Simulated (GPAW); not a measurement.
Two runs for the O K edge of atom 5 in Ca3GeO (Pm-3m). Run A: GPAW, LDA, excited-electron core hole (neutral cell), 10-atom cell with 6.7 Å between holes, 7×7×7 k points, dipole transitions, Gaussian full width 0.9 eV up to 4 eV, rising linearly to 3.5 eV at 25 eV. Run B differs in one choice.

Energy from the lowest empty level; intensity scaled to a mean of 1 over the first 20 eV:

| E (eV) | A | B |
| --- | --- | --- |
| -2.0 | 0.00 | 0.00 |
| -1.5 | 0.00 | 0.00 |
| -1.0 | 0.00 | 0.01 |
| -0.5 | 0.09 | 0.19 |
| 0.0 | 0.67 | 1.01 |
| 0.5 | 1.70 | 1.61 |
| 1.0 | 1.91 | 1.50 |
| 1.5 | 1.53 | 1.22 |
| 2.0 | 1.23 | 0.83 |
| 2.5 | 0.84 | 0.92 |
| 3.0 | 1.07 | 1.78 |
| 3.5 | 2.20 | 3.58 |
| 4.0 | 2.90 | 3.79 |
| 4.5 | 2.38 | 1.78 |
| 5.0 | 1.81 | 0.45 |
| 5.5 | 0.96 | 0.37 |
| 6.0 | 0.65 | 0.72 |
| 6.5 | 1.01 | 1.09 |
| 7.0 | 1.18 | 0.99 |
| 7.5 | 0.84 | 0.58 |
| 8.0 | 0.45 | 0.32 |
| 8.5 | 0.28 | 0.28 |
| 9.0 | 0.29 | 0.33 |
| 9.5 | 0.37 | 0.40 |
| 10.0 | 0.46 | 0.46 |
| 10.5 | 0.52 | 0.56 |
| 11.0 | 0.59 | 0.68 |
| 11.5 | 0.65 | 0.81 |
| 12.0 | 0.71 | 0.94 |
| 12.5 | 0.79 | 1.04 |
| 13.0 | 0.89 | 1.08 |
| 13.5 | 0.98 | 1.04 |
| 14.0 | 1.01 | 0.95 |
| 14.5 | 0.99 | 0.87 |
| 15.0 | 0.92 | 0.80 |
| 15.5 | 0.85 | 0.74 |
| 16.0 | 0.78 | 0.71 |
| 16.5 | 0.74 | 0.71 |
| 17.0 | 0.72 | 0.73 |
| 17.5 | 0.71 | 0.75 |
| 18.0 | 0.72 | 0.78 |
| 18.5 | 0.75 | 0.82 |
| 19.0 | 0.81 | 0.90 |
| 19.5 | 0.89 | 0.99 |
| 20.0 | 0.98 | 1.06 |
| 20.5 | 1.05 | 1.10 |
| 21.0 | 1.08 | 1.10 |
| 21.5 | 1.08 | 1.07 |
| 22.0 | 1.07 | 1.03 |
| 22.5 | 1.05 | 1.00 |
| 23.0 | 1.04 | 0.98 |
| 23.5 | 1.01 | 0.96 |
| 24.0 | 0.98 | 0.93 |
| 24.5 | 0.94 | 0.90 |
| 25.0 | 0.90 | 0.87 |
| 25.5 | 0.87 | 0.86 |

Question: What was changed?
a) the plane-wave cutoff
b) the k mesh of the field
c) the broadening
d) the size of the supercell

(d): run B changes the supercell atoms from 10 to 5. The scaled spectrum changes by 33 % r.m.s. The highest intensity below 16 eV goes from 4.0 eV (2.90) to 3.8 eV (4.07). Other settings could leave a like mark; this is the one that was changed.

Measured cost of the runs behind these results (GPAW, LDA, Ca3GeO, k-mesh 5×5×5, cutoff 500 eV), all on 4 MPI ranks of Arm Neoverse V2, shared host:

| run | atoms | spectrum's k-mesh | empty bands | core hole | wall time |
| --- | --- | --- | --- | --- | --- |
| SCF | 5 | – | – | – | 6.1 s |
| core-level spectrum | 10 | 7×7×7 | 128 | XCH | 3.1 min |
| core-level spectrum | 5 | 7×7×7 | 66 | XCH | 24 s |

[Hosts, paths, dates, database ids (printed as entryN), source tags and the programs' standing remarks are cut or masked in the printed files.]

[Lists of maxima count a maximum above −3 eV only where it reaches 4 % of the highest in the window and stands out from its surroundings by 2 % of it (1.5 % where it reaches 55 %); shoulders and weaker maxima are passed over, and of the rest the first, up to two pre-edge ones and the few strongest are named.]
